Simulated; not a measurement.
**Quasiparticle gap of MgI2 (layers cut from the bulk crystal)**

Wanted: the fundamental gap of MgI2 (layers cut from the bulk crystal) with a many-body correction, and what it costs.

Calculated with an electronic-structure code; PBE, then G0W0 on it, plane waves, PAW.

Most raw output is cut from this account.

## Step 1: Starting point

The cell holds 3 atoms: 2 I and 1 Mg. Its edges and angles: a = 4.140 Å, b = 4.140 Å, c = 34.100 Å, α = 90.0°, β = 90.0°, γ = 120.0°. It derives from MgI2. Vacuum lies along c.

The start is a generated structure, not a measured one. At the settings of the band run the largest force is still 0.09 eV/Å. Spin-orbit coupling is left out unless a step names it. The Coulomb interaction is cut off across the vacuum.

## Step 2: Relaxation

Gaps follow bond lengths, so the structure is brought to rest first.

This step: DFT, PBE-D3(BJ), plane waves, PAW; PAW set soft_1.

Input file input.yaml:

```yaml
crystal:
  lattice:
    - [4.14, 0.0, 0.0]
    - [-2.07, 3.5853451717, 0.0]
    - [0.0, 0.0, 34.1]
  atoms:
    - { symbol: I, position: [0.66666667, 0.33333333, 0.4495601141] }
    - { symbol: Mg, position: [0.0, 0.0, 0.5] }
    - { symbol: I, position: [0.33333333, 0.66666667, 0.5504398859] }
  periodic: [true, true, false]
kpoints:
  mp_grid: { grid: [6, 6, 1] }
hamiltonian:
  xc: pbe
  dispersion: d3bj
  pseudopotentials: { kind: paw, paw: { folder: soft_1 } }
scf:
  occupations: { method: fermi_dirac, width: 0.02 }
relax:
  f_tol: 0.01
  max_steps: 100
  cell: {}
```

Started as:

```console
> dft run input.yaml --threads 3 --pin off --max-ram 92160MiB --backend cuda --events-out ev --progress --plain --runs-dir out --devices 1 --max-vram 13GiB
```

Elapsed: 20 s, on 1 × NVIDIA H100 80GB HBM3 (shared by 6 runs) with 3 threads of AMD EPYC 7R13 (Zen 3), shared host; peak memory 1 GiB; 35 s of CPU time.

Relaxation path:

```csv
step,energy less that of the first step (eV),largest force component (eV/Å),volume (Å³)
1,0.0000,0.2016,506.16
2,-0.0041,0.1408,508.17
3,-0.0084,0.0063,506.25
4,-0.0085,0.0031,505.49
5,-0.0085,0.0001,504.50
6*,-0.0085,0.0001,504.50
```

Relaxation steps marked * repeat the geometry before them on a plane-wave basis chosen anew for their cell, so energy and pressure can jump there.

The run keeps the 12 symmetry operations that it works with, so distortions that break them were not tested.

```csv
cell as run,before,after,change
a (Å),4.140,4.133,-0.2 %
b (Å),4.140,4.133,-0.2 %
```

The atoms that moved most (Å, along periodic axes as changes of fractional coordinates times the final cell, across vacuum about the mean position):

```csv
atom,dx,dy,dz,length
I1,0.000,0.000,0.039,0.039
I3,0.000,0.000,-0.039,0.039
```

The relaxed structure:

```cif
data_structure
_symmetry_space_group_name_H-M 'P 1'
_symmetry_Int_Tables_number 1
_cell_length_a 4.1332
_cell_length_b 4.1332
_cell_length_c 34.1000
_cell_angle_alpha 90.000
_cell_angle_beta 90.000
_cell_angle_gamma 120.000
_cell_volume 504.50
loop_
_atom_site_label
_atom_site_type_symbol
_atom_site_fract_x
_atom_site_fract_y
_atom_site_fract_z
_atom_site_occupancy
I1 I 0.66667 0.33333 0.45070 1
Mg2 Mg 0.00000 0.00000 0.50000 1
I3 I 0.33333 0.66667 0.54930 1
```

## Step 3: Bands along the symmetry lines

Levels along a band path, at the cheap level, show where the edges lie and whether the meshes to come will hold them.

This step: DFT, PBE, plane waves, PAW; PAW set soft_1.

The cell differs from the one that the last finished run ended in (c 34.100 → 29.900 Å).

Input file input.yaml:

```yaml
crystal:
  lattice:
    - [4.1332292702, 0.0, 0.0]
    - [-2.0666146351, 3.5794815476, 0.0]
    - [0.0, 0.0, 29.9]
  atoms:
    - { symbol: I, position: [0.6666666667, 0.3333333333, 0.4437708976] }
    - { symbol: Mg, position: [0.0, 0.0, 0.5] }
    - { symbol: I, position: [0.3333333333, 0.6666666667, 0.5562291024] }
  periodic: [true, true, false]
kpoints:
  mp_grid: { grid: [6, 6, 1] }
  band_path:
    path:
      - [0, 0, 0]
      - [0.5, 0, 0]
      - [0.3333333333333, 0.3333333333333, 0]
      - [0, 0, 0]
    npoints: 10
hamiltonian:
  xc: pbe
  pseudopotentials: { kind: paw, paw: { folder: soft_1 } }
scf:
  occupations: { method: fermi_dirac, width: 0.02 }
  n_extra_bands: 5
output:
  eigenvalues: true
  forces: true
  stress: true
  write_density: true
  write_potential: true
  elf: true
  volumetric_format: npy
```

The job ended after 7 s (1 × NVIDIA H100 80GB HBM3 (shared by 6 runs) with 3 threads; peak memory 1.1 GiB; 11 s of CPU time).

This step gave:

```
filled bands                    : 22
gap                             : 3.640 eV
valence top at                  : Γ
conduction bottom at            : M
least direct gap                : 4.085 eV
cell height                     : 29.9 Å
thickness between outer atoms   : 3.363 Å
ionisation potential (top face) : 6.345 eV
electron affinity (top face)    : 2.705 eV
```

The gap is indirect, with the least direct gap 0.45 eV higher.

The electronic bands at the labelled points (eV, zero at the top of the highest nominally filled band):

```csv
point,band 19,band 20,band 21,band 22,band 23,band 24,band 25,band 26
Γ,-0.27,-0.27,0.00,0.00,4.09,4.95,5.96,6.03
halfway,-1.32,-0.80,-0.60,-0.22,4.54,5.51,6.08,6.68
M,-1.43,-1.17,-0.76,-0.47,3.64,5.46,5.62,6.53
halfway,-1.85,-1.52,-0.85,-0.70,4.19,6.21,6.24,6.75
K,-2.47,-1.98,-0.82,-0.82,4.42,6.40,6.40,8.04
halfway,-1.69,-0.82,-0.76,-0.46,4.83,5.96,6.11,6.78
Γ,-0.27,-0.27,0.00,0.00,4.09,4.95,5.96,6.03
```

ELF in the ca plane at fractional y = 0.000, with atoms of Mg within 0.2 Å of it. It is the smooth field of the valence electrons, not physical close to the nuclei.

Values, 6 rows by 16 columns, each cell a mean:
```
0.00 0.00 0.00 0.00 0.00 0.01 0.05 0.15 0.16 0.19 0.15 0.07 0.01 0.00 0.00 0.00
0.00 0.00 0.00 0.00 0.01 0.09 0.40 0.60 0.31 0.21 0.60 0.46 0.14 0.01 0.00 0.00
0.00 0.00 0.00 0.00 0.02 0.26 0.69 0.73 0.46 0.34 0.73 0.72 0.36 0.04 0.00 0.00
0.00 0.00 0.00 0.00 0.02 0.23 0.65 0.73 0.45 0.33 0.73 0.69 0.32 0.03 0.00 0.00
0.00 0.00 0.00 0.00 0.00 0.05 0.27 0.47 0.22 0.15 0.47 0.32 0.08 0.01 0.00 0.00
0.00 0.00 0.00 0.00 0.00 0.00 0.03 0.09 0.18 0.21 0.09 0.04 0.01 0.00 0.00 0.00
```
Columns run along c (16.0 Å, from fractional 0.20 to 0.74 of the cell), rows up along a (4.1 Å). Atoms in or near the plane, at fractional coordinates: Mg at (0.50, 0.00).

Electrostatic potential energy in the ca plane at fractional y = 0.000, with atoms of Mg within 0.2 Å of it. With pseudopotentials it is smooth inside the atoms' cores, unlike the true potential.

Ten even steps from '0' (-20 eV) to '9' (0 eV), each cell a mean:
```
99999999999999999999873000037899999999999999
99999999999999999999875200257899999999999999
99999999999999999998887644578889999999999999
99999999999999999987777777777778999999999999
99999999999999999876667888876567899999999999
99999999999999999876567888876567899999999999
99999999999999999987677888877678999999999999
99999999999999999988877766777888999999999999
99999999999999999999876421467899999999999999
99999999999999999999874000047899999999999999
99999999999999999999862000026899999999999999
```
Columns run along c (16.0 Å, from fractional 0.20 to 0.74 of the cell; values clipped at the 3rd and 97th percentile), rows up along a (4.1 Å). Atoms in or near the plane, at fractional coordinates: Mg at (0.50, 0.00).

## Step 4: G0W0 on the 6×6×1 mesh

Now the one-shot GW correction: screening in the RPA, then the self-energy of the levels asked for. This step takes PAW set soft_1 files.

This step: G0W0 on PBE, plane waves, PAW; PAW set soft_1.

input.yaml, the sections that differ from step 3:

```yaml
kpoints:
  mp_grid: { grid: [6, 6, 1] }
scf:
  occupations: { method: fixed }
  convergence: { dr2_threshold: 1.0e-10 }
gw:
  n_empty_bands: 526
  ecut_chi: 65.0
  qp_bands: [v2, c2]
  qp_kpoints: band_edges
  screening: { model: contour_deformation }
# crystal, hamiltonian: as in step 3
# output: removed
```

Elapsed: 48 s, on 1 × NVIDIA H100 80GB HBM3 (shared by 6 runs) with 3 threads; peak memory 2.2 GiB.

This step gave:

```yaml
bands_summed: 548
plane_waves_in_the_screening_matrix: 537
q_points_in_the_mesh: 36
g0w0_gap_on_the_mesh: 5.825 eV
k_of_the_valence_top: 0, 0, 0
k_of_the_conduction_bottom: 0, -0.5, 0
starting_gap_on_the_mesh: 3.640 eV
z_at_the_valence_top: 0.8003
z_at_the_conduction_bottom: 0.8237
least_direct_g0w0_gap_on_the_computed_points: 6.275 eV
```

The gap on the mesh goes from 3.64 eV to 5.83 eV, a correction of +2.19 eV. Between the two edge states, bare exchange in place of the xc potential would open the gap by 6.66 eV, and correlation takes back 4.47 eV.

Limits: finite bands, cutoff and mesh; coarse mesh for a sheet; no spin-orbit coupling. v1 is the top filled band, c1 the lowest empty one. Levels before and after the correction, in eV, zero at the valence-band top of each column:

```csv
,conduction bottom,valence top
Kohn-Sham,3.64,0.00
G0W0,5.83,0.00
```

```csv
,level,occupation,energy (eV)
Kohn-Sham,Γ v2-v1,2,0.000
Kohn-Sham,Γ c1,0,4.086
Kohn-Sham,Γ c2,0,4.946
Kohn-Sham,(0 -0.5 0) v2,2,-0.760
Kohn-Sham,(0 -0.5 0) v1,2,-0.473
Kohn-Sham,(0 -0.5 0) c1,0,3.640
Kohn-Sham,(0 -0.5 0) c2,0,5.459
G0W0,Γ v2-v1,2,0.000
G0W0,Γ c1,0,6.275
G0W0,Γ c2,0,7.074
G0W0,(0 -0.5 0) v2,2,-0.902
G0W0,(0 -0.5 0) v1,2,-0.536
G0W0,(0 -0.5 0) c1,0,5.825
G0W0,(0 -0.5 0) c2,0,7.594
```

How the two edges are built up, in eV (the quasiparticle level is the starting level plus Σx plus Σc less Vxc):

```csv
run,edge,start,Σx,Σc,Vxc,Z,QP
G0W0,valence top,-6.34,-17.75,1.47,-15.04,0.80,-7.58
G0W0,conduction bottom,-2.71,-6.32,-3.00,-10.27,0.82,-1.75
```

## Step 5: Spin-orbit coupling

Spin-orbit coupling can split or shift the edges; a non-collinear run measures by how much.

This step: DFT, PBE with spin-orbit coupling, plane waves, PAW; PAW set soft_1.

Input file input.yaml:

```yaml
crystal:
  lattice:
    - [4.1332292702, 0.0, 0.0]
    - [-2.0666146351, 3.5794815476, 0.0]
    - [0.0, 0.0, 29.9]
  atoms:
    - { symbol: I, position: [0.6666666667, 0.3333333333, 0.4437708976] }
    - { symbol: Mg, position: [0.0, 0.0, 0.5] }
    - { symbol: I, position: [0.3333333333, 0.6666666667, 0.5562291024] }
  periodic: [true, true, false]
kpoints:
  mp_grid: { grid: [6, 6, 1] }
  band_path:
    path: [[0.0, 0.0, 0.0], [0.5, 0.0, 0.0], [0.3333333333, 0.3333333333, 0.0]]
    npoints: 1
hamiltonian:
  xc: pbe
  pseudopotentials: { kind: paw_fr, paw: { folder: soft_1 } }
scf:
  occupations: { method: fixed }
  n_extra_bands: 10
magnetization:
  noncollinear: true
  spin_orbit: true
output:
  eigenvalues: true
  forces: true
  stress: true
```

It took 9.4 s on 1 × NVIDIA H100 80GB HBM3 (shared by 6 runs) with 3 threads; peak memory 1.1 GiB.

Numbers from this step:

| Property | Result |
| --- | --- |
| gap | 3.286 eV |
| valence top at | Γ |
| conduction bottom at | M |
| least direct gap | 3.733 eV |
| cell height | 29.9 Å |
| thickness between outer atoms | 3.363 Å |
| ionisation potential (top face) | 5.980 eV |
| electron affinity (top face) | 2.694 eV |

The gap stands −0.35 eV against PBE.

With spin-orbit coupling the PBE gap goes from 3.640 eV to 3.286 eV, a change of −0.354 eV, read at the same corners and edge points and on the mesh. Added to the G0W0 gap, 5.825 eV, it gives 5.471 eV.

## Step 6: Summary of results

| Property | Result |
| --- | --- |
| PBE gap | 3.64 eV, indirect |
| G0W0 gap on the mesh | 5.83 eV, from k = Γ to k = (0.000, -0.500, 0.000) |
| with the spin-orbit change | 5.47 eV |
| GW settings | 6×6×1 mesh, 526 empty bands, screening to 65 eV, PAW set soft_1 files |
| known limits | not at the basis limit; coarse mesh for a sheet |

What this shows: The correction moves the gap on the mesh from 3.64 eV to 5.83 eV (+2.19 eV): the valence edge shifts by −1.23 eV and the conduction edge by +0.96 eV on the run's own scale; in a sheet such absolute shifts are far from their band limit. Z is 0.80 and 0.82 at the edges, as usual for well-defined quasiparticles. The GW step took 48 s, about 6.9 times the 7 s of the PBE step. The run is at finite bands, cutoff and mesh; with a second rung (238 bands and 36 eV gave 5.70 eV, 548 bands and 65 eV 5.83 eV), a line in one over the bands estimates the limit at 5.92 eV on this mesh. The mesh in the plane is coarse for a sheet; gap and any exciton binding can still move on denser ones.

[Paths, hosts, dates, memory and timing lines, banners, echoed tables and standing remarks are left out of the program output.]

[Logs are printed without paths, hosts, clocks, repeated set-up lines and the standing remarks that a program may print on its own settings, such as how far it seeks lower states.]

[Runs of the session that timed out or met a known fault of the program may be left out.]

[Cells called generated may have been cut or substituted from an entry of the Crystallography Open Database or the Materials Project.]

[Hosts, paths, dates, database ids (printed as entryN), source tags and the programs' standing remarks are cut or masked in the printed files.]
